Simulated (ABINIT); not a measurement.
# Completion of the band sum in GW: CaF2 (Fluorite)

Aim: few bands, with and without a completion of the sum over empty states, for CaF2 (Fluorite).

Method: PBE and many-body steps on it, plane waves, in ABINIT 10.8.3.

## Step 1: The starting structure

Symmetry: Fm-3m, No. 225, cubic system. The conventional cell has a = 5.462 Å, b = 5.462 Å, c = 5.462 Å, α = 90.00°, β = 90.00°, γ = 90.00°. Nearest to Ca lie 8 F at 2.37 Å. Nearest to F lie 4 Ca at 2.37 Å. Farther neighbours and most contacts between anions are not listed.

As a file:

```cif
data_structure
_symmetry_space_group_name_H-M 'P 1'
_symmetry_Int_Tables_number 1
_cell_length_a 3.8622
_cell_length_b 3.8622
_cell_length_c 3.8622
_cell_angle_alpha 60.000
_cell_angle_beta 60.000
_cell_angle_gamma 60.000
_cell_volume 40.74
loop_
_atom_site_label
_atom_site_type_symbol
_atom_site_fract_x
_atom_site_fract_y
_atom_site_fract_z
_atom_site_occupancy
Ca1 Ca 0.00000 0.00000 0.00000 1
F2 F 0.25000 0.25000 0.25000 1
F3 F 0.75000 0.75000 0.75000 1
```

The cell and positions come from the Crystallography Open Database and are kept as given unless a step says otherwise.

## Step 2: Empty states on the mesh, 6×6×6 mesh, 141 bands

This step: ABINIT 10.8.3; DFT, PBE, plane waves, norm-conserving pseudopotentials.

The sums over transitions need many empty states on a uniform mesh; this step solves for them.

The input, run.abi:

```
acell 3*1.0 Angstrom
rprim 
  -0.000000000000 2.731000000000 2.731000000000
  2.731000000000 0.000000000000 2.731000000000
  2.731000000000 2.731000000000 -0.000000000000
ntypat 2
znucl 20 9
natom 3
typat 1 2 2
xred 
  0.000000000000 0.000000000000 0.000000000000
  0.250000000000 0.250000000000 0.250000000000
  0.750000000000 0.750000000000 0.750000000000
pp_dirpath "pseudos"
pseudos "Ca.upf, F.upf"
ecut 36
ngkpt 6 6 6
nshiftk 1
shiftk 0 0 0
kptopt 1
chksymbreak 0
irdden 1
istwfk *1
nband 141
prtvol 0
optdriver 6
gwr_task "HDIAGO"
paral_kgb 0
occopt 1
indata_prefix "in"
outdata_prefix "out"
tmpdata_prefix "tmp"
```

On the command line:

```sh
$ OMP_NUM_THREADS=1 mpirun -n 8 abinit run.abi > log
```

The program printed:

```text
.Version 10.8.3 of ABINIT. v10.8.2 released Aug 2026.

 Symmetries : space group Fm -3 m (#225); Bravais cF (face-center cubic)
[... echo of the input left out ...]
== DATASET  1 ==================================================================
-   mpi_nproc: 8, omp_nthreads: 1 (-1 if OMP is not activated)

--- !DatasetInfo
iteration_state: {dtset: 1, }
dimensions: {natom: 3, nkpt: 16, mband: 141, nsppol: 1, nspinor: 1, nspden: 1, mpw: 2874, }
cutoff_energies: {ecut:  36.0, pawecutdg:  -1.0, }
[...]
Indirect band gap semiconductor
 Fundamental gap:     7.332 (eV)
   VBM:     1.210 (eV) at k: [ 5.0000E-01,  5.0000E-01,  0.0000E+00]
   CBM:     8.542 (eV) at k: [ 0.0000E+00,  0.0000E+00,  0.0000E+00]
 Direct gap:         7.585 (eV) at k: [ 0.0000E+00,  0.0000E+00,  0.0000E+00]

== END DATASET(S) ==============================================================
================================================================================

 -outvars: echo values of variables after computation  --------
           etotal      0.0000000000E+00
            nband         141
             nkpt          16
          spgroup         225
 [... the other variables as echoed above ...]

 Calculation completed.
```

Wall time 45 s (8 MPI ranks of Intel Xeon Platinum 8259CL at 2.50GHz (Skylake/Cascade Lake), shared host); peak memory 4 GiB; 6 min of CPU time.

This step gave:

```
gap                                                           : 7.332 eV
k of the valence top                                          : 0.5, 0.5, 0
k of the conduction bottom                                    : 0, 0, 0
least direct gap                                              : 7.585 eV
k points computed                                             : 16
lowest point of the top converged band, above the valence top : 111.6857 eV
```

On this mesh the gap is 7.332 eV.

The density comes from a self-consistent run that is not shown.

## Step 3: Screening, 6×6×6 mesh, 133 bands, screening to 190.5 eV

The RPA dielectric matrix is built and inverted for each q.

This step: RPA screening on PBE, plane waves, norm-conserving pseudopotentials.

Edit run.abi of step 2 so:

```diff
@@ -21,10 +21,11 @@
 chksymbreak 0
-irdden 1
 istwfk *1
-nband 141
-prtvol 0
-optdriver 6
-gwr_task "HDIAGO"
-paral_kgb 0
 occopt 1
+irdwfk 1
+optdriver 3
+nband 133
+ecuteps 7
+inclvkb 2
+awtr 1
+symchi 1
 indata_prefix "in"
```

The program printed:

```text
.Version 10.8.3 of ABINIT. v10.8.2 released Aug 2026.

 Symmetries : space group Fm -3 m (#225); Bravais cF (face-center cubic)
[... echo of the input left out ...]
== DATASET  1 ==================================================================
-   mpi_nproc: 8, omp_nthreads: 1 (-1 if OMP is not activated)

--- !DatasetInfo
iteration_state: {dtset: 1, }
dimensions: {natom: 3, nkpt: 16, mband: 133, nsppol: 1, nspinor: 1, nspden: 1, mpw: 2874, }
cutoff_energies: {ecut:  36.0, pawecutdg:  -1.0, }
electrons: {nelect:   2.40000000E+01, charge:   0.00000000E+00, occopt:   1.00000000E+00, tsmear:   1.00000000E-02, }

 SCREENING: Calculation of the susceptibility and dielectric matrices

 Based on a program developped by R.W. Godby, V. Olevano, G. Onida, and L. Reining.
 Incorporated in ABINIT by V. Olevano, G.-M. Rignanese, and M. Torrent.
.Using double precision arithmetic ; gwpc =  8

[... cell and pseudopotentials left out ...]
--------------------------------------------------------------------------------

 ==== K-mesh for the wavefunctions ====
 Number of points in the irreducible wedge :    16
[... list of points left out ...]
 Together with 48 symmetry operations and time-reversal symmetry
 yields   216 points in the full Brillouin Zone.

 ==== Q-mesh for the screening function ====
 Number of points in the irreducible wedge :    16
[... list of points left out ...]
 Together with 48 symmetry operations and time-reversal symmetry
 yields   216 points in the full Brillouin Zone.

 setmesh: FFT mesh size selected  =    30x   30x   30
          total number of points  =        27000

 vcoul_init : cutoff-mode = AUXILIARY_FUNCTION
 q-points for optical limit:   1
     1)      0.000010    0.000020    0.000030

- screening: taking advantage of time-reversal symmetry
- Maximum band index for partially occupied states nbvw = 12
- Remaining bands to be divided among processors   nbcw = 121
- Number of bands treated by each node ~15

 Number of electrons calculated from density =   24.0000; Expected =   24.0000
 average of density, n =  0.087301
 r_s =    1.3984
 omega_plasma =   28.5013 [eV]

 calculating chi0 at frequencies [eV] :
  1    0.000000E+00    0.000000E+00
  2    0.000000E+00    2.850135E+01

--------------------------------------------------------------------------------
  q-point number  1        q = ( 0.000000, 0.000000, 0.000000) [r.l.u.]
--------------------------------------------------------------------------------
[... chi0 elements left out ...]
 For q-point:  0.000010 0.000020 0.000030
  dielectric constant =   2.1793
  dielectric constant without local fields =   2.3639

  Average fulfillment of the sum rule on Im[epsilon] for q-point    1 :     68.27  [%]
[... wings left out ...]
  q-point number  2        q = ( 0.166667, 0.000000, 0.000000) [r.l.u.]
--------------------------------------------------------------------------------
[... chi0 elements left out ...]
  Average fulfillment of the sum rule on Im[epsilon] for q-point    2 :     79.61  [%]

 [... 14 further q-points ...]
```

Wall time 4.2 min (8 MPI ranks); peak memory 2.6 GiB; 34 min of CPU time.

This step gave:

```
ε∞ with local fields, on this mesh, along the program's q direction : 2.179
the same without local fields                                       : 2.364
plasma frequency                                                    : 28.50 eV
plane waves in the screening matrix                                 : 259
```

Local fields lower ε∞ by 8 %.

## Step 4: 133 bands

The self-energy is evaluated for the states that the input lists, and the levels follow from it, in one-shot runs by the linearised quasiparticle equation.

This step: G0W0 on PBE, plane waves, norm-conserving pseudopotentials.

Edit run.abi of step 3 so:

```diff
@@ -24,8 +24,17 @@
 irdwfk 1
-optdriver 3
+optdriver 4
 nband 133
+gwcalctyp 0
+ecutsigx 36
+symsigma 1
+nkptgw 2
+kptgw 
+  0.5000000000 0.5000000000 0.0000000000
+  0.0000000000 0.0000000000 0.0000000000
+bdgw 
+  10 14
+  10 15
 ecuteps 7
-inclvkb 2
-awtr 1
-symchi 1
+irdscr 1
+ppmodel 1
 indata_prefix "in"
```

The program printed:

```text
.Version 10.8.3 of ABINIT. v10.8.2 released Aug 2026.

 Symmetries : space group Fm -3 m (#225); Bravais cF (face-center cubic)
[... echo of the input left out ...]
== DATASET  1 ==================================================================
-   mpi_nproc: 8, omp_nthreads: 1 (-1 if OMP is not activated)

--- !DatasetInfo
iteration_state: {dtset: 1, }
dimensions: {natom: 3, nkpt: 16, mband: 133, nsppol: 1, nspinor: 1, nspden: 1, mpw: 2874, }
cutoff_energies: {ecut:  36.0, pawecutdg:  -1.0, }
electrons: {nelect:   2.40000000E+01, charge:   0.00000000E+00, occopt:   1.00000000E+00, tsmear:   1.00000000E-02, }

 SIGMA: Calculation of the GW corrections

 Based on a program developped by R.W. Godby, V. Olevano, G. Onida, and L. Reining.
 Incorporated in ABINIT by V. Olevano, G.-M. Rignanese, and M. Torrent.
.Using double precision arithmetic ; gwpc =  8

[... cell and pseudopotentials left out ...]
--------------------------------------------------------------------------------

 ==== K-mesh for the wavefunctions ====
 Number of points in the irreducible wedge :    16
[... list of points left out ...]
 Together with 48 symmetry operations and time-reversal symmetry
 yields   216 points in the full Brillouin Zone.

 ==== Q-mesh for screening function ====
 Number of points in the irreducible wedge :    16
[... list of points left out ...]
 Together with 48 symmetry operations and time-reversal symmetry
 yields   216 points in the full Brillouin Zone.

 vcoul_init : cutoff-mode = AUXILIARY_FUNCTION
 q-points for optical limit:   1
     1)      0.000010    0.000020    0.000030
 setmesh: FFT mesh size selected  =    40x   40x   40
          total number of points  =        64000

 Number of electrons calculated from density =   24.0000; Expected =   24.0000
 average of density, n =  0.087301
 r_s =    1.3984
 omega_plasma =   28.5013 [eV]

 === KS Band Gaps ===
  >>>> For spin  1
   Minimum direct gap =   7.5850 [eV], located at k-point      :   0.0000  0.0000  0.0000
   Fundamental gap    =   7.3322 [eV], Top of valence bands at :   0.5000  0.5000  0.0000
                                       Bottom of conduction at :   0.0000  0.0000  0.0000
 SIGMA fundamental parameters:
 PLASMON POLE MODEL  1
 number of plane-waves for SigmaX                 2741
 number of plane-waves for SigmaC and W            259
 number of plane-waves for wavefunctions          2741
 number of bands                                   133
 number of independent spin polarizations            1
 number of spinorial components                      1
 number of k-points in IBZ                          16
 number of q-points in IBZ                          16
 number of symmetry operations                      48
 number of k-points in BZ                          216
 number of q-points in BZ                          216
 number of frequencies for dSigma/dE                 9
 frequency step for dSigma/dE [eV]                0.25
 number of omega for Sigma on real axis              0
 max omega for Sigma on real axis  [eV]           0.00
 zcut for avoiding poles [eV]                     0.10

 EPSILON^-1 parameters (SCR file):
 dimension of the eps^-1 matrix on file            259
 dimension of the eps^-1 matrix used               259
 number of plane-waves for wavefunctions          2741
 number of bands                                   133
 number of q-points in IBZ                          16
 number of frequencies                               2
 number of real frequencies                          1
 number of imag frequencies                          1

 matrix elements of self-energy operator (all in [eV])

 Perturbative Calculation

--- !SelfEnergy_ee
iteration_state: {dtset: 1, }
kpoint     : [   0.500,    0.500,    0.000, ]
spin       : 1
KS_gap     :    8.145
QP_gap     :   12.498
Delta_QP_KS:    4.353
data: !SigmaeeData |
     Band     E0 <VxcDFT>   SigX SigC(E0)      Z dSigC/dE  Sig(E)    E-E0       E
       10   0.851 -22.573 -30.137   4.972   0.814  -0.228 -24.684  -2.112  -1.261
       11   0.851 -22.573 -30.137   4.972   0.814  -0.228 -24.684  -2.112  -1.261
       12   1.210 -23.182 -30.767   5.057   0.814  -0.229 -25.239  -2.057  -0.848
       13   9.354 -13.312  -7.386  -3.307   0.877  -0.141 -11.016   2.296  11.650
       14  10.751 -15.901  -8.408  -3.915   0.873  -0.146 -12.779   3.122  13.873

--- !SelfEnergy_ee
iteration_state: {dtset: 1, }
kpoint     : [   0.000,    0.000,    0.000, ]
spin       : 1
KS_gap     :    7.585
QP_gap     :   10.623
Delta_QP_KS:    3.038
data: !SigmaeeData |
     Band     E0 <VxcDFT>   SigX SigC(E0)      Z dSigC/dE  Sig(E)    E-E0       E
       10   0.957 -22.744 -30.353   4.999   0.814  -0.228 -24.870  -2.126  -1.169
       11   0.957 -22.744 -30.353   4.999   0.814  -0.228 -24.870  -2.126  -1.169
       12   0.957 -22.744 -30.353   4.999   0.814  -0.228 -24.870  -2.126  -1.169
       13   8.542  -9.286  -5.120  -3.141   0.890  -0.124  -8.373   0.912   9.454
       14  10.399 -14.763  -7.265  -3.970   0.875  -0.143 -11.677   3.086  13.485
       15  10.399 -14.763  -7.265  -3.970   0.875  -0.143 -11.677   3.086  13.485

== END DATASET(S) ==============================================================
================================================================================

 -outvars: echo values of variables after computation  --------
           etotal      0.0000000000E+00
            nband         133
             nkpt          16
          spgroup         225
 [... the other variables as echoed above ...]

 Calculation completed.
```

The job ended after 25 s (8 MPI ranks; peak memory 2.5 GiB; 3.4 min of CPU time).

Numbers from this step:

```yaml
g0w0_gap_on_the_points_computed: 10.30 eV
starting_gap_on_the_mesh: 7.332 eV
k_of_the_valence_top: 0.5, 0.5, 0
k_of_the_conduction_bottom: 0, 0, 0
z_at_the_valence_top: 0.814
z_at_the_conduction_bottom: 0.89
least_direct_g0w0_gap_on_the_computed_points: 10.62 eV
```

The gap on the mesh goes from 7.33 eV to 10.30 eV, a correction of +2.97 eV.

## Step 5: Screening, 6×6×6 mesh, 22 bands, screening to 190.5 eV

This step: RPA screening on PBE, plane waves, norm-conserving pseudopotentials.

Edit run.abi of step 4 so:

```diff
@@ -24,17 +24,8 @@
 irdwfk 1
-optdriver 4
-nband 133
-gwcalctyp 0
-ecutsigx 36
-symsigma 1
-nkptgw 2
-kptgw 
-  0.5000000000 0.5000000000 0.0000000000
-  0.0000000000 0.0000000000 0.0000000000
-bdgw 
-  10 14
-  10 15
+optdriver 3
+nband 22
 ecuteps 7
-irdscr 1
-ppmodel 1
+inclvkb 2
+awtr 1
+symchi 1
 indata_prefix "in"
```

The program printed:

```text
.Version 10.8.3 of ABINIT. v10.8.2 released Aug 2026.

 Symmetries : space group Fm -3 m (#225); Bravais cF (face-center cubic)
[... echo of the input left out ...]
== DATASET  1 ==================================================================
-   mpi_nproc: 8, omp_nthreads: 1 (-1 if OMP is not activated)

--- !DatasetInfo
iteration_state: {dtset: 1, }
dimensions: {natom: 3, nkpt: 16, mband: 22, nsppol: 1, nspinor: 1, nspden: 1, mpw: 2874, }
cutoff_energies: {ecut:  36.0, pawecutdg:  -1.0, }
electrons: {nelect:   2.40000000E+01, charge:   0.00000000E+00, occopt:   1.00000000E+00, tsmear:   1.00000000E-02, }

 SCREENING: Calculation of the susceptibility and dielectric matrices

 Based on a program developped by R.W. Godby, V. Olevano, G. Onida, and L. Reining.
 Incorporated in ABINIT by V. Olevano, G.-M. Rignanese, and M. Torrent.
.Using double precision arithmetic ; gwpc =  8

[... cell and pseudopotentials left out ...]
--------------------------------------------------------------------------------

 ==== K-mesh for the wavefunctions ====
 Number of points in the irreducible wedge :    16
[... list of points left out ...]
 Together with 48 symmetry operations and time-reversal symmetry
 yields   216 points in the full Brillouin Zone.

 ==== Q-mesh for the screening function ====
 Number of points in the irreducible wedge :    16
[... list of points left out ...]
 Together with 48 symmetry operations and time-reversal symmetry
 yields   216 points in the full Brillouin Zone.

 setmesh: FFT mesh size selected  =    30x   30x   30
          total number of points  =        27000

 vcoul_init : cutoff-mode = AUXILIARY_FUNCTION
 q-points for optical limit:   1
     1)      0.000010    0.000020    0.000030

- screening: taking advantage of time-reversal symmetry
- Maximum band index for partially occupied states nbvw = 12
- Remaining bands to be divided among processors   nbcw = 10
- Number of bands treated by each node ~1

 Number of electrons calculated from density =   24.0000; Expected =   24.0000
 average of density, n =  0.087301
 r_s =    1.3984
 omega_plasma =   28.5013 [eV]

 calculating chi0 at frequencies [eV] :
  1    0.000000E+00    0.000000E+00
  2    0.000000E+00    2.850135E+01

--------------------------------------------------------------------------------
  q-point number  1        q = ( 0.000000, 0.000000, 0.000000) [r.l.u.]
--------------------------------------------------------------------------------
[... chi0 elements left out ...]
 For q-point:  0.000010 0.000020 0.000030
  dielectric constant =   1.9849
  dielectric constant without local fields =   2.1138

  Average fulfillment of the sum rule on Im[epsilon] for q-point    1 :     14.42  [%]
[... wings left out ...]
  q-point number  2        q = ( 0.166667, 0.000000, 0.000000) [r.l.u.]
--------------------------------------------------------------------------------
[... chi0 elements left out ...]
  Average fulfillment of the sum rule on Im[epsilon] for q-point    2 :     33.57  [%]

 [... 14 further q-points ...]
```

Wall time 27 s (8 MPI ranks); peak memory 1.7 GiB.

Numbers from this step:

| Item | Value |
| --- | --- |
| ε∞ with local fields, on this mesh, along the program's q direction | 1.985 |
| the same without local fields | 2.114 |
| plasma frequency | 28.50 eV |
| plane waves in the screening matrix | 259 |

[end of part 1 of 2]

[Paths, hosts, dates, memory and timing lines, banners, echoed tables and standing remarks are left out of the program output.]

[Logs are printed without paths, hosts, clocks, repeated set-up lines and the standing remarks that a program may print on its own settings, such as how far it seeks lower states.]

[Runs of the session that timed out or met a known fault of the program may be left out.]

[Hosts, paths, dates, database ids (printed as entryN), source tags and the programs' standing remarks are cut or masked in the printed files.]

[G0W0 gaps are taken among the corrected bands and points alone; a level outside them can change the order at an edge.]

[Where the unnamed code stands beside ABINIT at settings called matched, ABINIT's density can come from a denser mesh and the files from another edition; pairs whose starting gaps differed by over 0.03 eV were left out, so agreement reads better than it is.]
